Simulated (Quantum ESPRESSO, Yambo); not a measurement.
An input for Quantum ESPRESSO 7.5 (MgF2 (Sellaite)):

```
&control
  calculation = 'nscf'
  prefix = 'x'
  outdir = 'o'
  pseudo_dir = 'pseudo'
/
&system
  ibrav = 0
  nat = 6
  ntyp = 2
  ecutwfc = 76.0
  nbnd = 84
  force_symmorphic = .true.
/
&electrons
  conv_thr = 1e-9
  electron_maxstep = 80
  diago_full_acc = .true.
  diago_thr_init = 5e-6
/
ATOMIC_SPECIES
  Mg 24.305 Mg.upf
  F 18.998 F.upf
CELL_PARAMETERS angstrom
  4.6250000000 0.0000000000 0.0000000000
  0.0000000000 4.6250000000 0.0000000000
  0.0000000000 0.0000000000 3.0520000000
ATOMIC_POSITIONS crystal
  Mg 0.0000000000 0.0000000000 0.0000000000
  Mg 0.5000000000 0.5000000000 0.5000000000
  F 0.3030000000 0.3030000000 0.0000000000
  F 0.1970000000 0.8030000000 0.5000000000
  F 0.6970000000 0.6970000000 0.0000000000
  F 0.8030000000 0.1970000000 0.5000000000
K_POINTS automatic
  4 4 6 0 0 0
```

```sh
OMP_NUM_THREADS=1 mpirun -n 4 pw.x -nk 4 -in pw.in > pw.out
```

How long will it take on 4 MPI ranks of Arm Neoverse V1, shared host, and how much memory?

It took 19 s; on shared hardware allow 9.4 s to 38 s. Peak host memory was 0.35 GiB.

[Paths, hosts, dates, memory and timing lines, banners, echoed tables and standing remarks are left out of the program output.]

[Logs are printed without paths, hosts, clocks, repeated set-up lines and the standing remarks that a program may print on its own settings, such as how far it seeks lower states.]

[Runs of the session that timed out or met a known fault of the program may be left out.]

[Hosts, paths, dates, database ids (printed as entryN), source tags and the programs' standing remarks are cut or masked in the printed files.]
